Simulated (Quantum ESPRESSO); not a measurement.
# Bands by layer and vacuum level of the (210) face of fcc Al (12-atom slab), part 3 of 11

How far below the vacuum do the levels of the (210) face of fcc Al (12-atom slab) lie, and where along the normal do they sit?

Quantum ESPRESSO 7.5; DFT, PBEsol, plane waves, ultrasoft GBRV pseudopotentials, scalar-relativistic.

So far. Step 2 (The crystal that the slab is cut from: self-consistent …): The run ends at a pressure of -2.10 GPa.

## (4) Projected DOS and spectra

projwfc.x splits the states by atom and shell, which the spectra need, since each shell has its own cross section.

The input, projwfc.in:

```
&projwfc
  prefix = 'pes'
  outdir = './tmp'
  filpdos = 'pes'
  ngauss = 0
  degauss = 0.00735
  DeltaE = 0.05
  Emin = -22.17
  Emax = 19.83
/
```

On the command line:

```
$ OMP_NUM_THREADS=1 mpirun -n 8 projwfc.x -nk 8 -in projwfc.in > projwfc.out
```

The program printed:

```text
[banner, memory and clock lines left out]
Program PROJWFC v.7.5 starts

          URL

     ./tmp/pes.save/

     IMPORTANT: XC functional enforced from input :
     Exchange-correlation= PBESOL
                           (   1   4  10   8   0   0   0)
     Any further DFT definition will be discarded
     Please, verify this is what you really want

     G-vector sticks info

     Gaussian broadening (read from input): ngauss,degauss=   0    0.007350

     Calling projwave ....

  Problem Sizes
  natomwfc =            4
  nbnd     =           14
  nkstot   =          256
  npwx     =          531
  nkb      =            9

     Atomic states used for projection
     (read from pseudopotential files):

     state #   1: atom   1 (Al ), wfc  1 (l=0 m= 1)
     state #   2: atom   1 (Al ), wfc  2 (l=1 m= 1)
     state #   3: atom   1 (Al ), wfc  2 (l=1 m= 2)
     state #   4: atom   1 (Al ), wfc  2 (l=1 m= 3)

 k =   0.0000000000  0.0000000000  0.0000000000
==== e(   1) =    -3.33738 eV ====
     psi = 0.994*[#   1]
    |psi|^2 = 0.994
==== e(   2) =    20.35392 eV ====

    |psi|^2 = 0.000
==== e(   3) =    20.35392 eV ====

    |psi|^2 = 0.000
==== e(   4) =    20.35392 eV ====

    |psi|^2 = 0.000
==== e(   5) =    21.57663 eV ====
     psi = 0.312*[#   2]+0.312*[#   3]+0.312*[#   4]
    |psi|^2 = 0.935
==== e(   6) =    21.57663 eV ====
     psi = 0.312*[#   2]+0.312*[#   3]+0.312*[#   4]
    |psi|^2 = 0.935
==== e(   7) =    21.57663 eV ====
     psi = 0.312*[#   2]+0.312*[#   3]+0.312*[#   4]
    |psi|^2 = 0.935
==== e(   8) =    24.22923 eV ====

    |psi|^2 = 0.000
==== e(   9) =    27.04439 eV ====

    |psi|^2 = 0.000
==== e(  10) =    27.04439 eV ====

    |psi|^2 = 0.000
==== e(  11) =    29.59227 eV ====

    |psi|^2 = 0.000
==== e(  12) =    32.13886 eV ====
     psi = 0.018*[#   2]+0.018*[#   3]+0.018*[#   4]
    |psi|^2 = 0.053
==== e(  13) =    32.13886 eV ====
     psi = 0.018*[#   2]+0.018*[#   3]+0.018*[#   4]
    |psi|^2 = 0.053
==== e(  14) =    32.13886 eV ====
     psi = 0.018*[#   2]+0.018*[#   3]+0.018*[#   4]
    |psi|^2 = 0.053

 k =   0.0353553391  0.0353553391 -0.0353553391
==== e(   1) =    -3.26968 eV ====
     psi = 0.918*[#   1]+0.025*[#   2]+0.025*[#   3]+0.025*[#   4]
    |psi|^2 = 0.994
==== e(   2) =    19.01380 eV ====
     psi = 0.115*[#   2]+0.115*[#   3]+0.115*[#   4]+0.031*[#   1]
    |psi|^2 = 0.378
[...]
psi = 0.079*[#   2]+0.079*[#   3]+0.079*[#   4]
[...]
psi = 0.079*[#   2]+0.079*[#   3]+0.079*[#   4]
[...]
psi = 0.233*[#   2]+0.233*[#   3]+0.233*[#   4]
[...]
psi = 0.233*[#   2]+0.233*[#   3]+0.233*[#   4]
[...]
psi = 0.160*[#   2]+0.160*[#   3]+0.160*[#   4]+0.044*[#   1]
[...]
psi = 0.004*[#   2]+0.004*[#   3]+0.004*[#   4]+0.001*[#   1]
[...]
psi = 0.002*[#   2]+0.002*[#   3]+0.002*[#   4]
[...]
psi = 0.002*[#   2]+0.002*[#   3]+0.002*[#   4]
[...]
psi = 0.005*[#   2]+0.005*[#   3]+0.005*[#   4]
[...]
psi = 0.008*[#   2]+0.008*[#   3]+0.008*[#   4]+0.003*[#   1]
[...]
psi = 0.015*[#   2]+0.015*[#   3]+0.015*[#   4]
[...]
psi = 0.015*[#   2]+0.015*[#   3]+0.015*[#   4]
[...]
k =   0.0707106781  0.0707106781 -0.0707106781
[...]
psi = 0.757*[#   1]+0.079*[#   2]+0.079*[#   3]+0.079*[#   4]
[...]
psi = 0.139*[#   1]+0.138*[#   2]+0.138*[#   3]+0.138*[#   4]
[...]
psi = 0.147*[#   2]+0.147*[#   3]+0.147*[#   4]
[...]
psi = 0.080*[#   1]+0.075*[#   2]+0.075*[#   3]+0.075*[#   4]
[...]
psi = 0.007*[#   1]+0.006*[#   2]+0.006*[#   3]+0.006*[#   4]
[...]
psi = 0.007*[#   1]+0.007*[#   2]+0.007*[#   3]+0.007*[#   4]
[...]
psi = 0.001*[#   1]
[...]
k =   0.1060660172  0.1060660172 -0.1060660172
[...]
psi = 0.605*[#   1]+0.130*[#   2]+0.130*[#   3]+0.130*[#   4]
[...]
psi = 0.274*[#   1]+0.134*[#   2]+0.134*[#   3]+0.134*[#   4]
[...]
psi = 0.082*[#   1]+0.036*[#   2]+0.036*[#   3]+0.036*[#   4]
[...]
psi = 0.014*[#   1]+0.005*[#   2]+0.005*[#   3]+0.005*[#   4]
[...]
psi = 0.004*[#   1]+0.002*[#   2]+0.002*[#   3]+0.002*[#   4]
[...]
k =   0.1414213562  0.1414213562 -0.1414213562
[...]
psi = 0.495*[#   1]+0.166*[#   2]+0.166*[#   3]+0.166*[#   4]
[...]
psi = 0.003*[#   1]
[...]
k =   0.1767766953  0.1767766953 -0.1767766953
[...]
k =   0.2121320344  0.2121320344 -0.2121320344
[...]
psi = 0.012*[#   1]
[...]
psi = 0.002*[#   1]
[...]
k =   0.2474873734  0.2474873734 -0.2474873734
[...]
psi = 0.011*[#   1]
[...]
k =   0.2828427125  0.2828427125 -0.2828427125
[...]
psi = 0.018*[#   1]
[...]
psi = 0.010*[#   1]
[...]
k =   0.3181980515  0.3181980515 -0.3181980515
[...]
psi = 0.014*[#   1]
[...]
psi = 0.009*[#   1]
[...]
k =  -0.3535533906 -0.3535533906  0.3535533906
[...]
psi = 0.978*[#   1]
[...]
psi = 0.021*[#   1]
[...]
k =   0.0707106781  0.0000000000 -0.0000000000
[...]
k =   0.1060660172  0.0353553391 -0.0353553391
[...]
k =   0.1414213562  0.0707106781 -0.0707106781
[...]
k =   0.1767766953  0.1060660172 -0.1060660172
[...]
k =   0.2121320344  0.1414213562 -0.1414213562
[...]
psi = 0.001*[#   1]
[...]
psi = 0.002*[#   1]
[...]
psi = 0.002*[#   1]
[...]
psi = 0.006*[#   1]
[...]
psi = 0.001*[#   1]
[...]
psi = 0.002*[#   1]
[...]
psi = 0.001*[#   1]
[...]
psi = 0.002*[#   1]
[...]
==== e(  12) =    36.6
[... cut ...]
*[#   2]+0.004*[#   3]+0.004*[#   4]
[...]
psi = 0.002*[#   1]
[...]
psi = 0.002*[#   1]
[...]
k =   0.3889087297  0.1767766953 -0.0353553391
[...]
psi = 0.003*[#   1]
[...]
k =   0.4242640687  0.2121320344 -0.0707106781
[...]
k =  -0.2474873734 -0.4596194078  0.6010407640
[...]
k =  -0.2121320344 -0.4242640687  0.5656854249
[...]
k =  -0.1767766953 -0.3889087297  0.5303300859
[...]
psi = 0.002*[#   2]+0.002*[#   3]+0.002*[#   4]
[...]
k =  -0.1414213562 -0.3535533906  0.4949747468
[...]
psi = 0.003*[#   2]+0.003*[#   3]+0.003*[#   4]
[...]
psi = 0.001*[#   1]
[...]
psi = 0.003*[#   2]+0.003*[#   3]+0.003*[#   4]
[...]
k =  -0.1060660172 -0.3181980515  0.4596194078
[...]
psi = 0.218*[#   2]+0.218*[#   3]+0.218*[#   4]+0.155*[#   1]
[...]
psi = 0.060*[#   2]+0.060*[#   3]+0.060*[#   4]+0.004*[#   1]
[...]
psi = 0.014*[#   2]+0.014*[#   3]+0.014*[#   4]+0.010*[#   1]
[...]
psi = 0.017*[#   2]+0.017*[#   3]+0.017*[#   4]+0.003*[#   1]
[...]
psi = 0.004*[#   2]+0.004*[#   3]+0.004*[#   4]
[...]
psi = 0.001*[#   2]+0.001*[#   3]+0.001*[#   4]
[...]
psi = 0.003*[#   2]+0.003*[#   3]+0.003*[#   4]
[...]
psi = 0.001*[#   2]+0.001*[#   3]+0.001*[#   4]
[...]
|psi|^2 = 0.001
==== e(  13) =    42.63436 eV ====

    |psi|^2 = 0.001
==== e(  14) =    44.56008 eV ====

    |psi|^2 = 0.001

 k =  -0.0707106781 -0.2828427125  0.4242640687
==== e(   1) =     1.37742 eV ====
     psi = 0.305*[#   1]+0.230*[#   2]+0.230*[#   3]+0.230*[#   4]
    |psi|^2 = 0.995
==== e(   2) =     8.17147 eV ====
     psi = 0.241*[#   2]+0.241*[#   3]+0.241*[#   4]+0.238*[#   1]
    |psi|^2 = 0.961
==== e(   3) =    11.81407 eV ====
     psi = 0.270*[#   1]+0.206*[#   2]+0.206*[#   3]+0.206*[#   4]
    |psi|^2 = 0.889
==== e(   4) =    15.00370 eV ====
     psi = 0.203*[#   2]+0.203*[#   3]+0.203*[#   4]+0.153*[#   1]
    |psi|^2 = 0.762
==== e(   5) =    21.27172 eV ====
     psi = 0.069*[#   2]+0.069*[#   3]+0.069*[#   4]
    |psi|^2 = 0.206
==== e(   6) =    21.75363 eV ====
     psi = 0.013*[#   1]+0.006*[#   2]+0.006*[#
```

The job ended after 0.88 s (8 MPI ranks of Arm Neoverse V1, shared host).

This step gave:

* zero of energy: Fermi level
* share of occupied states in no projected shell: 0.0149 of the occupied states in the window
* DOS at the Fermi level: 0.454 states/eV/cell

Maxima picked by a test of local sharpness, so broad peaks and shoulders can be missing; peaks within 0.45 eV of a curve's cut are left out. Valence peaks, by row:

```tsv
photon energy (eV)	binding energy (eV)	height (% of the maximum within 13 eV)	main shell	its share (%)
21.2	3.268	89.45	Al 3s	58.9
21.2	2.368	89.89	Al 3s	56.27
21.2	0.9678	100	Al 3s	60.06
40.8	3.218	90.22	Al 3p	57.95
40.8	2.418	92.28	Al 3p	60.51
40.8	0.9678	100	Al 3p	56.69
1487	3.268	88.5	Al 3s	81.25
1487	2.368	86.77	Al 3s	79.55
1487	0.9678	100	Al 3s	81.97
8048	3.268	87.89	Al 3s	96.04
8048	2.268	84.78	Al 3s	95.63
8048	0.9678	100	Al 3s	96.22
```

Recipe: projected DOS times atomic cross section and asymmetry factor (unpolarised light, 90° from the beam), occupied states only, Fermi edge at 20 K, a Lorentzian width of 0.05 eV growing by 0.08 eV per eV of binding energy, and a resolution of 0.6 eV. Curves are cut 10 eV under the photon energy, above any shell that the free atom's threshold puts out of reach, or at the lower edge of the window: 11.2 eV at 21.2 eV, 11.5 eV at 40.8 eV, 11.5 eV at 1486.7 eV and 11.5 eV at 8047.8 eV. Matrix elements of the solid and inelastic losses aren't modelled, nor non-dipole terms, which matter above 3 keV.

How the area divides among the shells (%):

```tsv
shell	21.2 eV	40.8 eV	1486.7 eV	8047.8 eV
Al 3s	62.0	45.3	83.1	96.5
Al 3p	38.0	54.7	16.9	3.5
```

Cross sections used, in Mb an electron:

```tsv
shell	21.2 eV	40.8 eV	1486.7 eV	8047.8 eV
Al 3s	0.15	0.15	3.5e-4	4.3e-6
Al 3p	0.070	0.10	4.0e-5	1.0e-7
```

At the Fermi level the DOS is 0.45 states/eV a cell, and on the broadened curves Al 3p holds 59 % of the total there.

## (5) Relaxation

System of this step: Al. The cell holds 12 atoms: 12 Al. Cell: a = 4.960 Å, b = 9.055 Å, c = 23.961 Å, α = 90.0°, β = 90.0°, γ = 155.9°. It derives from Al. How the cell was made: stoichiometric; both faces alike. Regions: L1, 1 atom (1 Al); L2, 1 atom (1 Al); L3, 1 atom (1 Al); mid, 4 atoms (4 Al); rest, 5 atoms (5 Al). Vacuum lies along c.

The cut or typed positions aren't at rest, and spectra shift with geometry, so the relaxation comes first. 4 atoms are held to stand for the bulk.

The input, relax.in:

```
&control
  calculation = 'relax'
  prefix = 'pes'
  outdir = './tmp'
  pseudo_dir = './pp'
  tprnfor = .true.
  nstep = 45
  forc_conv_thr = 0.00117
/
&system
  ibrav = 0
  nat = 12
  ntyp = 1
  ecutwfc = 40.0
  ecutrho = 200.0
  occupations = 'smearing'
  nbnd = 29
  smearing = 'fd'
  degauss = 0.00367
/
&electrons
  conv_thr = 1.2e-08
  mixing_beta = 0.3
  electron_maxstep = 120
  mixing_mode = 'local-TF'
/
&ions
/
ATOMIC_SPECIES
Al 26.9815 al_pbesol_v1.uspp.F.UPF
CELL_PARAMETERS angstrom
 4.959739079 0.000000000 0.000000000
 -8.266231798 3.696771244 0.000000000
 0.000000000 0.000000000 23.960723567
ATOMIC_POSITIONS crystal
Al 1.000000000 0.316666667 0.707855233
Al 1.000000000 0.016666667 0.670063373
Al 1.000000000 0.716666667 0.632271512
Al 1.000000000 0.416666667 0.594479651
Al 1.000000000 0.116666667 0.556687791 0 0 0
Al 1.000000000 0.816666667 0.518895930 0 0 0
Al 1.000000000 0.516666667 0.481104070 0 0 0
Al 1.000000000 0.216666667 0.443312209 0 0 0
Al 1.000000000 0.916666667 0.405520349
Al 1.000000000 0.616666667 0.367728488
Al 1.000000000 0.316666667 0.329936627
Al 1.000000000 0.016666667 0.292144767
K_POINTS automatic
14 14 1 0 0 0
```

On the command line:

```
$ OMP_NUM_THREADS=1 mpirun -n 8 pw.x -nk 8 -in relax.in > relax.out
```

The program printed:

```text
[banner, memory and clock lines left out]
Program PWSCF v.7.5 starts

          URL

     Message from routine setup:
     using ibrav=0 with symmetry is DISCOURAGED, use correct ibrav instead

     G-vector sticks info

     bravais-lattice index     =            0
     lattice parameter (alat)  =       9.3725  a.u.
     unit-cell volume          =    2964.6808 (a.u.)^3
     number of atoms/cell      =           12
     number of atomic types    =            1
     number of electrons       =        36.00
     number of Kohn-Sham states=           29
     kinetic-energy cutoff     =      40.0000  Ry
     charge density cutoff     =     200.0000  Ry
     scf convergence threshold =      1.2E-08
     mixing beta               =       0.3000
     number of iterations used =            8  local-TF  mixing
     energy convergence thresh.=      1.0E-04
     force convergence thresh. =      1.2E-03
     Exchange-correlation= SLA  PW   PSX  PSC
                           (   1   4  10   8   0   0   0)
     nstep                     =           45

     celldm(1)=   9.372549  celldm(2)=   0.000000  celldm(3)=   0.000000
     celldm(4)=   0.000000  celldm(5)=   0.000000  celldm(6)=   0.000000

     crystal axes: (cart. coord. in units of alat)
               a(1) = (   1.000000   0.000000   0.000000 )
               a(2) = (  -1.666667   0.745356   0.000000 )
               a(3) = (   0.000000   0.000000   4.831045 )

     reciprocal axes: (cart. coord. in units 2 pi/alat)
               b(1) = (  1.000000  2.236068 -0.000000 )
               b(2) = (  0.000000  1.341641  0.000000 )
               b(3) = (  0.000000 -0.000000  0.206995 )

     PseudoPot. # 1 for Al read from file:
     ./pp/al_pbesol_v1.uspp.F.UPF
     Pseudo is Ultrasoft + core correction, Zval =  3.0
     Generated by new atomic code, or converted to UPF format
     Using radial grid of  893 points,  3 beta functions with:
                l(1) =   0
                l(2) =   1
                l(3) =   2
     Q(r) pseudized with  8 coefficients,  rinner =    0.900   0.900   0.900
                                                       0.900   0.900

     atomic species   valence    mass     pseudopotential
     Al                3.00    26.98150     Al( 1.00)

      2 Sym. Ops., with inversion, found ( 1 have fractional translation)

   Cartesian axes

     site n.     atom                  positions (alat units)
         1        Al     tau(   1) = (   0.4722222   0.2360294   3.4196806  )
         2        Al     tau(   2) = (   0.9722222   0.0124226   3.2371064  )
         3        Al     tau(   3) = (  -0.1944444   0.5341718   3.0545322  )
[...]
11        Al     tau(  11) = (   0.4722222   0.2360294   1.5939388  )
[...]
Energy error            =      9.2E-05 Ry
     Gradient error          =      2.9E-03 Ry/Bohr

     number of scf cycles    =  10
     number of bfgs steps    =   9

     energy             old  =     -79.7697657544 Ry
     energy             new  =     -79.7698576013 Ry

     CASE: energy            _new < energy            _old

     new trust radius        =       0.0133344109 bohr
     new conv_thr            =       0.0000000001 Ry

ATOMIC_POSITIONS (crystal)
[...]
XML data file
     NEW-OLD atomic charge density approx. for the potential

[...]
per-process dynamical memory:   222.9 Mb

     Self-consistent Calculation

[...]
total energy              =     -79.76997013 Ry
[...]
ethr =  5.72E-13,  avg # of iterations =  1.4

[...]
total energy              =     -79.76997013 Ry
     estimated scf accuracy    <          1.8E-10 Ry

     iteration # 12     ecut=    40.00 Ry     beta= 0.30
     Davidson diagonalization with overlap
     ethr =  5.05E-13,  avg # of iterations =  2.0

[...]
End of self-consistent calculation

     Number of k-points >= 100: set verbosity='high' to print the bands.

     the Fermi energy is     1.1992 ev

!    total energy              =     -79.76997013 Ry
     estimated scf accuracy    <          6.1E-12 Ry
     smearing contrib. (-TS)   =      -0.00324936 Ry
     internal energy E=F+TS    =     -79.76672076 Ry

     The total energy is F=E-TS. E is the sum of the following terms:
     one-electron contribution =    -519.02980256 Ry
     hartree contribution      =     268.76813247 Ry
     xc contribution           =     -50.47339841 Ry
     ewald contribution        =     220.96834773 Ry

     convergence has been achieved in  12 iterations

     negative rho (up, down):  3.225E-04 0.000E+00

     Forces acting on atoms (cartesian axes, Ry/au):

[...]
atom   11 type  1   force =     0.00035105   -0.00015712    0.00083616
     atom   12 type  1   force =     0.00071113   -0.00031769   -0.00033435

     Total force =     0.004504     Total SCF correction =     0.000002
     Energy error            =      1.1E-04 Ry
     Gradient error          =      2.0E-03 Ry/Bohr

     number of scf cycles    =  11
     number of bfgs steps    =  10

     energy             old  =     -79.7698576013 Ry
     energy             new  =     -79.7699701262 Ry

     CASE: energy            _new < energy            _old

     new trust radius        =       0.0200016163 bohr
     new conv_thr            =       0.0000000001 Ry

ATOMIC_POSITIONS (crystal)
[...]
Al               1.0000000000        0.5166666670        0.4811040700    0   0   0
Al               1.0000000000        0.2166666670        0.4433122090    0   0   0
[...]
Al               1.0000001417        0.3145332800        0.3255462959
Al               1.0000000166        0.0142384758        0.2984749482

     XML data file
     NEW-OLD atomic charge density approx. for the potential

     negative rho (up, down):  3.216E-04 0.000E+00

     per-process dynamical memory:   222.9 Mb

     Self-consistent Calculation

     iteration #  1     ecut=    40.00 Ry     beta= 0.30
     Davidson diagonalization with overlap
```

The job ended after 34 min (8 MPI ranks).

The run was cut off at the time limit before the relaxation met all its tests.

(Continued in part 4 of 11.)

[Logs are printed without paths, hosts, clocks, repeated set-up lines and the standing remarks that a program may print on its own settings, such as how far it seeks lower states.]

[Hosts, paths, dates, database ids (printed as entryN), source tags and the programs' standing remarks are cut or masked in the printed files.]

[Maps of the electrostatic potential energy from the unnamed code leave out the sawtooth potential of an applied field or a dipole correction, so their vacuum need not be flat; work functions include it.]
